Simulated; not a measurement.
# Phonons of ScAg (Pm-3m) against volume

Wanted: mode Grüneisen parameters of ScAg (Pm-3m).

Method: DFT PBEsol, scalar-relativistic, plane waves, PAW; PAW set soft_1.

## 1. The structure

It takes space group Pm-3m (No. 221, cubic). Conventional cell: a = 3.382 Å, b = 3.382 Å, c = 3.382 Å, α = 90.00°, β = 90.00°, γ = 90.00°. Nearest to Sc lie 8 Ag at 2.93 Å. Nearest to Ag lie 8 Sc at 2.93 Å. Farther neighbours are not listed.

## 2. The dispersion

The cell comes from relaxations at this level that are not shown. Stability and thermal properties need the whole zone. Linear response on a 4×4×4 q mesh gives force constants as far as a supercell of that size would.

Contents of input.yaml:

```yaml
crystal:
  lattice:
    - [3.3817753317, 0.0, 0.0]
    - [0.0, 3.3817753317, 0.0]
    - [0.0, 0.0, 3.3817753317]
  atoms:
    - { symbol: Sc, position: [0.5, 0.5, 0.5] }
    - { symbol: Ag, position: [0.0, 0.0, 0.0] }
kpoints:
  mp_grid: { grid: [12, 12, 12] }
hamiltonian:
  xc: pbesol
  pseudopotentials: { kind: paw, paw: { folder: soft_1 }, xc_functional: pbe }
scf:
  occupations: { method: methfessel_paxton, width: 0.2 }
output:
  eigenvalues: true
phonons:
  method: dfpt
  qmesh: [4, 4, 4]
  temperatures: { t_max: 1000, t_step: 50 }
  qpath:
    path:
      - [[0.0, 0.0, 0.0], [0.0, 0.5, 0.0], [0.5, 0.5, 0.0], [0.0, 0.0, 0.0], [0.5, 0.5, 0.5], [0.0, 0.5, 0.0]]
      - [[0.5, 0.5, 0.5], [0.5, 0.5, 0.0]]
    npoints: 10
```

On the command line:

```console
dft run input.yaml --threads 4 --pin off --max-ram 10240MiB --backend cpu --events-out ev --progress --plain --runs-dir out
```

Numbers of over 12 decimals in the logs are rounded to 6 here.

The log of the run:

```text
Engine: dft, aarch64-unknown-linux-gnu
Pseudopotentials: kind: paw
Pseudopotential: Sc, paw, valence charge 11, recommended cutoff 420 eV (normal), soft_1/Sc.paw
Pseudopotential: Ag, paw, valence charge 19, recommended cutoff 420 eV (normal), soft_1/Ag.paw
Functional definition: PBEsol
  exchange = pbesol_x
  correlation = pbesol_c
Crystal: 2 atoms, lattice volume = 38.675 Å³
Basis set: ecut = 420 eV, 739 PW (Γ), exchange–correlation on 48×48×48 points (8 copies of the dense FFT grid, shifted against one another)
Bands: 19, of which v1, the nominal top of the filled ones, is band 15 counted from 1 (14 counted from 0)
Symmetry: 48 space group operations
k-points: 84 of 1728
Non-local potential: Sc, projectors of the file, l = 0: 3, l = 1: 2, l = 2: 3, l = 3: 1
Non-local potential: Ag, projectors of the file, l = 0: 3, l = 1: 2, l = 2: 2, l = 3: 1
PAW form: soft (Blöchl's): semilocal exchange-correlation on the pseudo side does not see the compensation charge
PAW frozen core: Sc, regenerated for the run's functional, and the local potential with it (the file was generated under x = pbe(κ = 0.804, μ = 0.219515), c = pbe(β = 0.066725))
PAW frozen core: Ag, regenerated for the run's functional, and the local potential with it (the file was generated under x = pbe(κ = 0.804, μ = 0.219515), c = pbe(β = 0.066725))
PAW one-centre angular grid: Sc, 590 points (default); XC on 64 Gauss nodes
PAW one-centre angular grid: Ag, 590 points (default); XC on 64 Gauss nodes
Initial density: superposition of atomic densities (chi_scale 0.1, normalization cell, long waves kept (reshape's long-wave potential 0.00 eV rms))
Initial wavefunctions: pseudopotential atomic-orbital guess
Functional: x = pbesol(κ = 0.804, μ = 0.123457), c = pbesol(β = 0.046)
SCF iter   1: F=—  HF=-9637.414396 eV  |F-HF|=—  |Δ(HF+E_count)|=         —  Δρ=2.03e-1  dr2=2.34e1  ethr=3.10e-3  ⟨swp⟩=3.6  Hψ=5756  notcnv=0
preconditioner: auto → none  [metal: Δε(μ)=0.007 eV  Ē_g=3.893 eV  σ=0.200 eV  W_gap=0.03  n_scr=6 (ndim 8)  ℏωp=22.3 eV  f_vac=0.000  D(μ)=3.27/eV (n_scr^D=32)  sad-step TF]
SCF iter   2: F=—  HF=-9635.781983 eV  |F-HF|=—  |Δ(HF+E_count)|=    1.63e0  S|Δr|=    0.00e0  Δρ=1.25e-1  dr2=9.99e0  ethr=3.10e-3  ⟨swp⟩=2.0  Hψ=3162  notcnv=0
SCF iter   3: F=—  HF=-9634.527578 eV  |F-HF|=—  |Δ(HF+E_count)|=    1.25e0  S|Δr|=    0.00e0  Δρ=4.62e-2  dr2=1.21e0  ethr=3.10e-3  ⟨swp⟩=2.5  Hψ=2705  notcnv=0
SCF iter   4: F=—  HF=-9634.314375 eV  |F-HF|=—  |Δ(HF+E_count)|=   2.13e-1  S|Δr|=    0.00e0  Δρ=1.35e-2  dr2=1.30e-1  ethr=3.10e-3  ⟨swp⟩=2.0  Hψ=2521  notcnv=0
SCF iter   5: F=—  HF=-9634.290671 eV  |F-HF|=—  |Δ(HF+E_count)|=   2.37e-2  S|Δr|=    0.00e0  Δρ=1.17e-3  dr2=7.39e-4  ethr=4.35e-4  ⟨swp⟩=2.0  Hψ=2274  notcnv=0
SCF iter   6: F=—  HF=-9634.290566 eV  |F-HF|=—  |Δ(HF+E_count)|=   1.05e-4  S|Δr|=    0.00e0  Δρ=1.88e-4  dr2=2.99e-5  ethr=2.46e-6  ⟨swp⟩=1.7  Hψ=2411  notcnv=0
SCF iter   7: F=—  HF=-9634.290562 eV  |F-HF|=—  |Δ(HF+E_count)|=   4.02e-6  S|Δr|=    0.00e0  Δρ=1.64e-5  dr2=6.40e-8  ethr=9.95e-8  ⟨swp⟩=2.1  Hψ=2071  notcnv=0
SCF iter   8: F=—  HF=-9634.290556 eV  |F-HF|=—  |Δ(HF+E_count)|=   6.11e-6  S|Δr|=    0.00e0  Δρ=4.08e-6  dr2=7.40e-9  ethr=2.13e-10  ⟨swp⟩=2.0  Hψ=2591  notcnv=0
SCF iter   9: F=—  HF=-9634.290556 eV  |F-HF|=—  |Δ(HF+E_count)|=   1.64e-9  S|Δr|=    0.00e0  Δρ=6.54e-7  dr2=2.48e-10  ethr=2.47e-11  ⟨swp⟩=2.4  Hψ=2221  notcnv=0
SCF iter  10: F=—  HF=-9634.290556 eV  |F-HF|=—  |Δ(HF+E_count)|=  4.37e-11  S|Δr|=    0.00e0  Δρ=1.60e-7  dr2=1.88e-11  ethr=1.00e-12  ⟨swp⟩=2.2  Hψ=2039  notcnv=0
SCF iter  11: F=-9634.290556 eV  HF=-9634.290556 eV  |F-HF|=1.82e-12  |Δ(HF+E_count)|=  5.46e-12  S|Δr|=    0.00e0  Δρ=1.63e-9  dr2=1.11e-15  ethr=1.00e-12  ⟨swp⟩=5.0  Hψ=5792  notcnv=0
SCF 1 converged in 11 iterations: F = -9634.290556 eV  dr2 = 1.11e-15
  greatest PAW one-centre occupation: 1.002 electrons in one spin orbital (limit 2), on the Ag atom at site 1 (counted from 0), in its partial waves of l = 0
Initial density: read from a saved state, or passed on in memory by an earlier SCF of this step, an earlier step, the calling program or the single point that the run made first
iter 1 solved again at ethr=3.50e-9 eV; its pass at ethr=3.10e-3 eV (dr2=1.05e-6 eV) is discarded
SCF iter   1: F=—  HF=-9634.290556 eV  |F-HF|=—  |Δ(HF+E_count)|=         —  Δρ=6.33e-8  dr2=1.11e-12  ethr=3.50e-9  ⟨swp⟩=3.1  Hψ=10542  notcnv=0
eigensolver tolerance schedule: the retry pair's looser diagonalisation over-reported the residual by 950341.56 of it (diagonalisation noise at an unbounded share of the residual, at the tolerance the schedule requests for it); recorded, not acted on — ethr = c·dr2/N_el stays at c = 1.0e-1
preconditioner: auto → none  [metal: Δε(μ)=0.046 eV  Ē_g=5.890 eV  σ=0.200 eV  W_gap=0.19  n_scr=6 (ndim 8)  ℏωp=22.3 eV  f_vac=0.000  D(μ)=1.24/eV (n_scr^D=6)]
SCF iter   2: F=-9634.290556 eV  HF=-9634.290556 eV  |F-HF|=3.64e-12  |Δ(HF+E_count)|=  3.02e-10  S|Δr|=    0.00e0  Δρ=3.62e-8  dr2=4.30e-13  ethr=1.00e-12  ⟨swp⟩=4.2  Hψ=4974  notcnv=0
SCF 2 converged in 2 iterations: F = -9634.290556 eV  dr2 = 4.30e-13
phonons: the bands overlap, so this run is a metal and interpolates without the dipole-dipole term. If the crystal is really an insulator or semiconductor, its LO-TO splitting is missing
NSCF: frozen V_eff on 84 k-points
NSCF: frozen V_eff on 196 k-points
DFPT response loops at q = (0, 0, 0) (fractional): preconditioner auto → Kerker (q_TF=auto, 2.615 Å⁻¹) (partly filled bands, converged f_vac=0.000); β = 1.00, the filter's whole step (`scf.mixing.beta` (0.50) is not read by the response loops under this deck's `scf.mixing.preconditioner`; to damp them name `kerker` or `kerker_dos`, under which they read `scf.mixing.beta`, and type it under 1.00, their step now; both keys bind the ground state too); Broyden in place of MSR1
NSCF: frozen V_eff on 1176 k-points
DFPT response loops at q = (0, 0, 0.25) (fractional): mixed as the last ones told, above
NSCF: frozen V_eff on 686 k-points
DFPT response loops at q = (0, 0, -0.5) (fractional): mixed as the last ones told, above
NSCF: frozen V_eff on 2016 k-points
DFPT response loops at q = (0, 0.25, 0.25) (fractional): mixed as the last ones told, above
NSCF: frozen V_eff on 1176 k-points
DFPT response loops at q = (0, 0.25, -0.5) (fractional): mixed as the last ones told, above
NSCF: frozen V_eff on 686 k-points
DFPT response loops at q = (0, -0.5, -0.5) (fractional): mixed as the last ones told, above
NSCF: frozen V_eff on 1872 k-points
DFPT response loops at q = (0.25, 0.25, 0.25) (fractional): mixed as the last ones told, above
NSCF: frozen V_eff on 2016 k-points
DFPT response loops at q = (0.25, 0.25, -0.5) (fractional): mixed as the last ones told, above
NSCF: frozen V_eff on 1176 k-points
DFPT response loops at q = (0.25, -0.5, -0.5) (fractional): mixed as the last ones told, above
NSCF: frozen V_eff on 392 k-points
DFPT response loops at q = (-0.5, -0.5, -0.5) (fractional): mixed as the last ones told, above
SCF converged after 11 iterations
Stability not checked: this state was not tested for a lower state beside it, because cold or Methfessel-Paxton smearing, or corrected tetrahedra, fill the levels in a way that the test cannot read (fill_not_monotonic; see scf.lower_state_search)
Free energy (F): -9634.290556 eV
Harris-Foulkes:  -9634.290556 eV  (|F-HF|=1.82e-12)
Internal energy: -9634.297252 eV  (E = F + TS)
E sigma→0 (E₀):  -9634.292230 eV
Entropy (-TS):   0.006696 eV (3.348 meV/atom)
Fermi energy:    13.870241 eV
--- Per-component energies (eV) ---
  E_band       = -436.445907
  E_kinetic    = 673.154156
  E_local      = -3215.437490  (includes V_loc(G=0)·N_el)
  E_nonlocal   = 176.563693
  E_hartree    = 1453.021858
  E_xc         = -243.825490
  E_vxc        = -306.874537  (∫ρ·V_xc dr)
  E_paw        = -4852.981836  (= ΣΔE_a)
  E_vpaw       = -669.895864  (= ΣTr[D̂ρ^β])
  E_aug_tail   = 0.000417  (compensation charges beyond the density's cutoff)
  E_ewald      = -3625.244325
  E_core_change = 0.451765  (= ΣΔE_core)
  E_smearing   = 0.006696  (= −TS)
  E_closure    = -0.000000  (closes the sum)
  Σ components = -9634.290556   (vs F -9634.290556, Δ=0.00e0)
--- Band table (eV; the first three rows and the last of 84) ---
  k-point 0: bands = [... 11 lower, 9.1179, 9.1179, 9.1179, 14.4124, 14.4124, 16.6265, 16.6265, 16.6265]
  k-point 1: bands = [... 11 lower, 9.1022, 9.1022, 9.1263, 14.3804, 14.4099, 16.4488, 16.4488, 16.6095]
  k-point 2: bands = [... 11 lower, 9.0596, 9.0596, 9.1492, 14.2915, 14.3422, 16.0512, 16.0512, 16.5628]
  k-point 83: bands = [... 11 lower, 9.7002, 9.7002, 12.5548, 12.5548, 12.5548, 17.1646, 17.1646, 17.6287]
--- Phonons (Γ-DFPT): 2 representative perturbations + reference (Σ response iterations 6) ---
  ASR residual: 9.502e-6 → 0.000e0 eV/Å²; symmetrization residual: 8.738e-6 eV/Å²
  ASR residual per site (eV/Å²): 4.14e-7 9.50e-6
  Γ frequencies (cm⁻¹): 0.00 0.00 0.00 168.23 168.23 168.23
--- Phonons (arbitrary-q DFPT): 10 irreducible q on the 4×4×4 mesh ---
  q = [0.0000, 0.0000, 0.0000] (star 1, of the zone-centre solve; hermiticity 5.29e-6, symmetrization 9.25e-12): -0.00 -0.00 0.00 168.23 168.23 168.23
  q = [0.0000, 0.0000, 0.2500] (star 6, 4 solved perturbations in 1848 linear systems a pass and spin channel, the states on 588 of 1728 k-point pairs; hermiticity 3.42e-6, symmetrization 4.87e-12): 63.56 63.56 81.18 161.79 161.79 196.61
  q = [0.0000, 0.0000, -0.5000] (star 3, 4 solved perturbations in 1078 linear systems a pass and spin channel, the states on 343 of 1728 k-point pairs; hermiticity 6.09e-9, symmetrization 6.61e-10): 90.32 92.19 92.19 148.95 148.95 227.13
  q = [0.0000, 0.2500, 0.2500] (star 12, 4 solved perturbations in 3108 linear systems a pass and spin channel, the states on 1008 of 1728 k-point pairs; hermiticity 2.83e-6, symmetrization 1.64e-13): 44.25 76.29 92.42 148.61 184.86 195.90
  q = [0.0000, 0.2500, -0.5000] (star 12, 6 solved perturbations on 588 of 1728 k-point pairs; hermiticity 2.87e-6, symmetrization 7.48e-8): 55.75 71.39 90.12 136.36 188.13 220.44
  q = [0.0000, -0.5000, -0.5000] (star 3, 4 solved perturbations in 1078 linear systems a pass and spin channel, the states on 343 of 1728 k-point pairs; hermiticity 4.07e-6, symmetrization 1.62e-10): 27.29 27.29 86.64 122.00 209.23 209.23
  q = [0.2500, 0.2500, 0.2500] (star 8, 2 solved perturbations on 936 of 1728 k-point pairs; hermiticity 1.81e-6, symmetrization 6.62e-12): 69.86 69.86 78.54 183.17 183.17 185.72
  q = [0.2500, 0.2500, -0.5000] (star 12, 4 solved perturbations in 3108 linear systems a pass and spin channel, the states on 1008 of 1728 k-point pairs; hermiticity 1.94e-6, symmetrization 3.76e-8): 47.18 68.84 86.97 177.97 183.19 214.43
  q = [0.2500, -0.5000, -0.5000] (star 6, 4 solved perturbations in 1848 linear systems a pass and spin channel, the states on 588 of 1728 k-point pairs; hermiticity 2.57e-6, symmetrization 1.88e-8): 54.93 54.93 82.99 168.46 212.05 212.05
  q = [-0.5000, -0.5000, -0.5000] (star 1, 2 solved perturbations on 196 of 1728 k-point pairs; hermiticity 5.44e-10, symmetrization 2.72e-10): 69.08 69.08 69.08 209.15 209.15 209.15
  sum rule: each row above includes the acoustic sum rule's correction from the zone centre's row sums; it moved no ω² by more than (0.15 cm⁻¹)²
  mesh force constants: q→R imaginary residual 2.26e-18; ASR residual 9.502e-6 → 0.000e0 eV/Å²; symmetrization residual 3.553e-15 eV/Å²
  interpolated dispersion: 62 rows × 6 modes
  density of states and harmonic sums: on the 20×20×20 q-mesh, interpolated from the force constants of a 4×4×4 supercell (no non-analytic term)
  largest difference from the sums on the solved wave vectors: F 1.18e-2 eV, S 1.58e-5 and C_V 4.01e-6 eV/K
  zero-point energy: 0.046990 eV/cell   skipped modes (ω ≤ 0): 3   left out of the sums: 6.25e-5 of the cell's modes: C_V's classical limit lies that fraction below 3 k_B per atom; for a crystal, a wire or a layer, F and S can be off by more, and a phonons.interpolated_qmesh denser along its periods is the remedy for the sampling
```

It took 4.2 min on 4 threads of Arm Neoverse V2, shared host; peak memory 1.9 GiB; 16 min of CPU time.

Reading the cycles: dr2 is the Hartree energy of the density residual (eV), the measure of convergence; HF is the Harris–Foulkes estimate of the energy, which meets the free energy F at convergence.

This step gave:

```
volume per atom                                            : 19.34 Å³
gap on the k-mesh                                          : 0 eV
sum-rule residual before enforcement                       : 9.50e-6 eV/Å²
lowest frequency on the path                               : 0 cm⁻¹
point group                                                : m-3m
highest frequency on the path or at a solved wavevector    : 227.1 cm⁻¹
mean frequency                                             : 126.3 cm⁻¹
Debye temperature (second moment)                          : 261 K
logarithmic mean frequency                                 : 110.2 cm⁻¹
highest optical mode at the zone centre (no LO-TO term)    : 168.2 cm⁻¹
lowest optical zone-centre mode                            : 168.2 cm⁻¹
lowest mode on the q mesh (acoustic modes at Γ apart)      : 27.29 cm⁻¹
zero-point energy per atom                                 : 23.49 meV
heat capacity at 300 K                                     : 24.04 J/(mol atoms K)
vibrational entropy at 300 K                               : 41.30 J/(mol atoms K)
edges of the widest gap between branches, on path and mesh : 93.2, 122 cm⁻¹
```

Frequencies (cm⁻¹) solved at each irreducible wavevector; negative means imaginary. Frequencies by wavevector, by row:

| q in reciprocal lattice units | star | mode 1 | mode 2 | mode 3 | mode 4 | mode 5 | mode 6 |
| --- | --- | --- | --- | --- | --- | --- | --- |
| 0 0 0 | 1 | 0 | 0 | 0 | 168.2 | 168.2 | 168.2 |
| 0 0 0.25 | 6 | 63.6 | 63.6 | 81.2 | 161.8 | 161.8 | 196.6 |
| 0 0 -0.5 | 3 | 90.3 | 92.2 | 92.2 | 148.9 | 148.9 | 227.1 |
| 0 0.25 0.25 | 12 | 44.2 | 76.3 | 92.4 | 148.6 | 184.9 | 195.9 |
| 0 0.25 -0.5 | 12 | 55.8 | 71.4 | 90.1 | 136.4 | 188.1 | 220.4 |
| 0 -0.5 -0.5 | 3 | 27.3 | 27.3 | 86.6 | 122 | 209.2 | 209.2 |
| 0.25 0.25 0.25 | 8 | 69.9 | 69.9 | 78.5 | 183.2 | 183.2 | 185.7 |
| 0.25 0.25 -0.5 | 12 | 47.2 | 68.8 | 87 | 178 | 183.2 | 214.4 |
| 0.25 -0.5 -0.5 | 6 | 54.9 | 54.9 | 83 | 168.5 | 212.1 | 212.1 |
| -0.5 -0.5 -0.5 | 1 | 69.1 | 69.1 | 69.1 | 209.2 | 209.2 | 209.2 |

Symmetry leaves 10 wavevectors to solve. The lowest mode among them, the acoustic zeros apart, lies at q = (0, -0.5, -0.5) and is real, 27.3 cm⁻¹.

## 3. Relaxing at another volume, volume ratio 0.97

The volume is scaled by 0.97 and held; symmetry leaves nothing to relax, so this is a single point. The modes can then be followed against volume.

input.yaml, the sections that differ from step 2:

```yaml
crystal:
  lattice:
    - [3.3476136493, 0.0, 0.0]
    - [0.0, 3.3476136493, 0.0]
    - [0.0, 0.0, 3.3476136493]
  atoms:
    - { symbol: Sc, position: [0.5, 0.5, 0.5] }
    - { symbol: Ag, position: [0.0, 0.0, 0.0] }
output:
  forces: true
  stress: true
  eigenvalues: true
# kpoints, hamiltonian, scf: as in step 2
# phonons: removed
```

The log of the run:

```text
[...]
Crystal: 2 atoms, lattice volume = 37.515 Å³
Basis set: ecut = 420 eV, 739 PW (Γ), exchange–correlation on 48×48×48 points (8 copies of the dense FFT grid, shifted against one another)
Bands: 19, of which v1, the nominal top of the filled ones, is band 15 counted from 1 (14 counted from 0)
Symmetry: 48 space group operations
[...]
k-points: 84 of 1728
[...]
--- Band table (eV; the first three rows and the last of 84) ---
  k-point 0: bands = [... 11 lower, 9.5630, 9.5630, 9.5630, 14.9660, 14.9660, 17.2689, 17.2689, 17.2689]
  k-point 1: bands = [... 11 lower, 9.5467, 9.5467, 9.5719, 14.9309, 14.9646, 17.0800, 17.0800, 17.2504]
  k-point 2: bands = [... 11 lower, 9.5026, 9.5026, 9.5962, 14.8333, 14.8993, 16.6602, 16.6602, 17.1998]
  k-point 83: bands = [... 11 lower, 10.1767, 10.1767, 13.0170, 13.0170, 13.0170, 17.8261, 17.8261, 18.3161]
[key lines of the parts left out:]
SCF converged after 8 iterations
Free energy (F): -9634.279919 eV
Fermi energy:    14.402405 eV
P = ⅓ Tr σ = 3.0215 GPa (30.215 kbar)
```

Run time: 0.86 s. Hardware: 4 threads; peak memory 0.36 GiB; 2.8 s of CPU time.

This step gave:

```
pressure        : 3.021 GPa
volume per atom : 18.76 Å³
```

The run ends at a pressure of 3.02 GPa.

(Continued in part 2 of 2.)

[Logs are printed without paths, hosts, clocks, repeated set-up lines and the standing remarks that a program may print on its own settings, such as how far it seeks lower states.]

[Hosts, paths, dates, database ids (printed as entryN), source tags and the programs' standing remarks are cut or masked in the printed files.]
